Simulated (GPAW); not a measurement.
# Optical spectrum of TiSe2, level by level, part 2 of 2

How far do the settings move the optical read-outs of TiSe2? The cell comes from an older database entry, whose edges can differ from later determinations, mostly by under a per cent.

GPAW 26.7.0; DFT, LDA, plane-wave PAW (GPAW data sets), scalar-relativistic, RPA, optical limit.

So far. Step 2 (Ground state): There are states at the Fermi level within the smearing, so the occupations stay smeared and the carriers get a Drude term.

## 7. Carrier damping, 0.01 eV

The Drude term's damping is changed.

The input, df.py:

```python
from gpaw.response.df import DielectricFunction

df = DielectricFunction('full.gpw', frequencies={'type': 'nonlinear', 'domega0': 0.03, 'omega2': 8},
                        ecut=30,
                        eta=0.1,
                        nbands=44,
                        rate=0.01,
                        txt='df.txt')
for direction in ['x']:
    df.get_dielectric_function(xc='RPA', direction=direction, filename=f'df_{direction}.csv')
```

Run with:

```
$ OMP_NUM_THREADS=1 python df.py
```

Output:

```text
Using integrator: PointIntegrator
NonLinearFrequencyDescriptor(from 0.000 to 88.070 eV, 529 points)
Nonperiodic BCs:  [False False False]
Using integrator: PointIntegrator
NonLinearFrequencyDescriptor(from 0.000 to 88.070 eV, 529 points)
Nonperiodic BCs:  [False False False]
Using integrator: PointIntegrator

Calculating chi0 body with:
    Ground state adapter containing:
    Number of spins: 1
    Number of kpoints: 2048
    Number of irreducible kpoints: 213
    Number of completely occupied states: 9
    Number of partially occupied states: 15

[...]
Integral kind: spectral function wings

Calculating drude chi0 with:
    Number of frequency points:529
    Plasma frequency decay rate: 0.01 eV

    Ground state adapter containing:
    Number of spins: 1
    Number of kpoints: 2048
    Number of irreducible kpoints: 213
    Number of completely occupied states: 9
    Number of partially occupied states: 15

Symmetries of q_c:
    Direct symmetries (Uq -> q): 12
    Indirect symmetries (TUq -> q): 0
In total 12 allowed symmetries.

213 groups of equivalent kpoints. 89.599609375% reduction.

Integral kind: intraband
Plasma frequency:
[[2.5 +0.j 0.  +0.j 0.  +0.j]
 [0.  +0.j 2.5 +0.j 0.  +0.j]
 [0.  +0.j 0.  +0.j 1.12-0.j]]
```

The job ended after 64 s (1 thread of Arm Neoverse V1, shared host; peak memory 0.26 GiB).

The runs together. The Im ε by photon energy; read off at these points:

| photon energy (eV) | base run | carrier damping, 0.01 eV |
| --- | --- | --- |
| 0.50 | 15.7 | 11.8 |
| 1.00 | 28.5 | 28.0 |
| 1.38 | 28.8 | 28.7 |
| 1.50 | 22.9 | 22.7 |
| 2.00 | 8.65 | 8.59 |
| 2.50 | 8.81 | 8.77 |
| 3.00 | 8.47 | 8.45 |
| 3.38 | 10.2 | 10.2 |
| 3.50 | 10.1 | 10.1 |
| 4.00 | 9.66 | 9.65 |
| 4.50 | 8.88 | 8.87 |
| 5.00 | 6.40 | 6.40 |
| 5.50 | 5.27 | 5.27 |
| 6.00 | 3.66 | 3.66 |
| 6.50 | 2.09 | 2.09 |
| 7.00 | 2.21 | 2.21 |
| 7.50 | 2.64 | 2.64 |
| 8.00 | 3.49 | 3.49 |
| 8.50 | 4.36 | 4.36 |
| 9.00 | 4.47 | 4.47 |
| 9.50 | 3.10 | 3.10 |
| 10.00 | 3.18 | 3.18 |
| 10.50 | 2.58 | 2.58 |
| 11.00 | 2.51 | 2.51 |
| 11.50 | 2.23 | 2.23 |
| 12.00 | 1.98 | 1.98 |
| 12.50 | 1.64 | 1.64 |
| 13.00 | 1.64 | 1.64 |
| 13.50 | 1.48 | 1.48 |
| 14.00 | 1.62 | 1.62 |
| 14.50 | 1.31 | 1.31 |
| 15.00 | 1.20 | 1.20 |
| 15.50 | 0.985 | 0.984 |
| 16.00 | 0.905 | 0.905 |
| 16.50 | 0.898 | 0.898 |
| 17.00 | 0.847 | 0.846 |
| 17.50 | 0.697 | 0.697 |
| 18.00 | 0.599 | 0.599 |
| 18.50 | 0.560 | 0.560 |
| 19.00 | 0.480 | 0.480 |
| 19.50 | 0.425 | 0.424 |

## 8. ALDA kernel

ALDA on top of RPA lets exchange and correlation respond too.

This step: DFT, LDA, plane-wave PAW (GPAW data sets), scalar-relativistic, linear-response TDDFT with the ALDA kernel, optical limit (GPAW 26.7.0).

The input, df.py:

```python
from gpaw.response.df import DielectricFunction

df = DielectricFunction('full.gpw', frequencies={'type': 'nonlinear', 'domega0': 0.03, 'omega2': 8},
                        ecut=30,
                        eta=0.1,
                        nbands=44,
                        rate=0.05,
                        txt='df.txt')
for direction in ['x']:
    df.get_dielectric_function(xc='ALDA', direction=direction, filename=f'df_{direction}.csv')
```

Run with:

```
$ OMP_NUM_THREADS=1 python df.py
```

Output:

```text
Using integrator: PointIntegrator
NonLinearFrequencyDescriptor(from 0.000 to 88.070 eV, 529 points)
Nonperiodic BCs:  [False False False]
Using integrator: PointIntegrator
NonLinearFrequencyDescriptor(from 0.000 to 88.070 eV, 529 points)
Nonperiodic BCs:  [False False False]
Using integrator: PointIntegrator

Calculating chi0 body with:
    Ground state adapter containing:
    Number of spins: 1
    Number of kpoints: 2048
    Number of irreducible kpoints: 213
    Number of completely occupied states: 9
    Number of partially occupied states: 15

[...]
Integral kind: spectral function wings

Calculating drude chi0 with:
    Number of frequency points:529
    Plasma frequency decay rate: 0.05 eV

    Ground state adapter containing:
    Number of spins: 1
    Number of kpoints: 2048
    Number of irreducible kpoints: 213
    Number of completely occupied states: 9
    Number of partially occupied states: 15

Symmetries of q_c:
    Direct symmetries (Uq -> q): 12
    Indirect symmetries (TUq -> q): 0
In total 12 allowed symmetries.

213 groups of equivalent kpoints. 89.599609375% reduction.

Integral kind: intraband
Plasma frequency:
[[2.5 +0.j 0.  +0.j 0.  +0.j]
 [0.  +0.j 2.5 +0.j 0.  +0.j]
 [0.  +0.j 0.  +0.j 1.12-0.j]]
```

The job ended after 66 s (1 thread; peak memory 0.4 GiB).

The runs together. Im ε against photon energy; read off at these points:

| photon energy (eV) | base run | ALDA kernel |
| --- | --- | --- |
| 0.50 | 15.7 | 15.7 |
| 1.00 | 28.5 | 28.6 |
| 1.38 | 28.8 | 29.0 |
| 1.50 | 22.9 | 23.0 |
| 2.00 | 8.65 | 8.67 |
| 2.50 | 8.81 | 8.82 |
| 3.00 | 8.47 | 8.50 |
| 3.38 | 10.2 | 10.3 |
| 3.50 | 10.1 | 10.2 |
| 4.00 | 9.66 | 9.77 |
| 4.50 | 8.88 | 8.91 |
| 5.00 | 6.40 | 6.38 |
| 5.50 | 5.27 | 5.25 |
| 6.00 | 3.66 | 3.67 |
| 6.50 | 2.09 | 2.12 |
| 7.00 | 2.21 | 2.22 |
| 7.50 | 2.64 | 2.68 |
| 8.00 | 3.49 | 3.66 |
| 8.50 | 4.36 | 4.60 |
| 9.00 | 4.47 | 4.74 |
| 9.50 | 3.10 | 3.28 |
| 10.00 | 3.18 | 3.41 |
| 10.50 | 2.58 | 2.83 |
| 11.00 | 2.51 | 2.77 |
| 11.50 | 2.23 | 2.42 |
| 12.00 | 1.98 | 2.12 |
| 12.50 | 1.64 | 1.76 |
| 13.00 | 1.64 | 1.78 |
| 13.50 | 1.48 | 1.59 |
| 14.00 | 1.62 | 1.75 |
| 14.50 | 1.31 | 1.38 |
| 15.00 | 1.20 | 1.27 |
| 15.50 | 0.985 | 1.04 |
| 16.00 | 0.905 | 0.994 |
| 16.50 | 0.898 | 0.897 |
| 17.00 | 0.847 | 0.785 |
| 17.50 | 0.697 | 0.633 |
| 18.00 | 0.599 | 0.560 |
| 18.50 | 0.560 | 0.512 |
| 19.00 | 0.480 | 0.441 |
| 19.50 | 0.425 | 0.393 |

The most distinct maxima of the Im ε (base run) lie at 1.04 and 3.38 eV, the highest at 1.04 eV. 

## 9. Summary of results

What this shows: The carriers' damping of 0.05 eV is typed, not computed; it shapes the response at the lowest energies. The run has no spin polarisation; magnetic order or correlation, untested here, could change the spectrum. In this version of GPAW the matrix elements of the optical limit are incomplete, which can lower ε − 1 by up to a tenth where first-row anions or d states rule, and shift it by more in d metals. GPAW's carrier term has the form −ωp²/(ω + i·rate)², which damps like twice the rate and fails at low energy, so the curves leave the lowest energies out. In the base run the sum runs over mesh points 0.13 Å⁻¹ apart with no interpolation, so peaks are partly noise of the mesh, and the Drude plasma energy, a sum over the Fermi surface, isn't converged.

[Machine, clock and banner lines and Python warnings are left out of the logs.]

[Logs are printed without paths, hosts, clocks, repeated set-up lines and the standing remarks that a program may print on its own settings, such as how far it seeks lower states.]

[Hosts, paths, dates, database ids (printed as entryN), source tags and the programs' standing remarks are cut or masked in the printed files.]
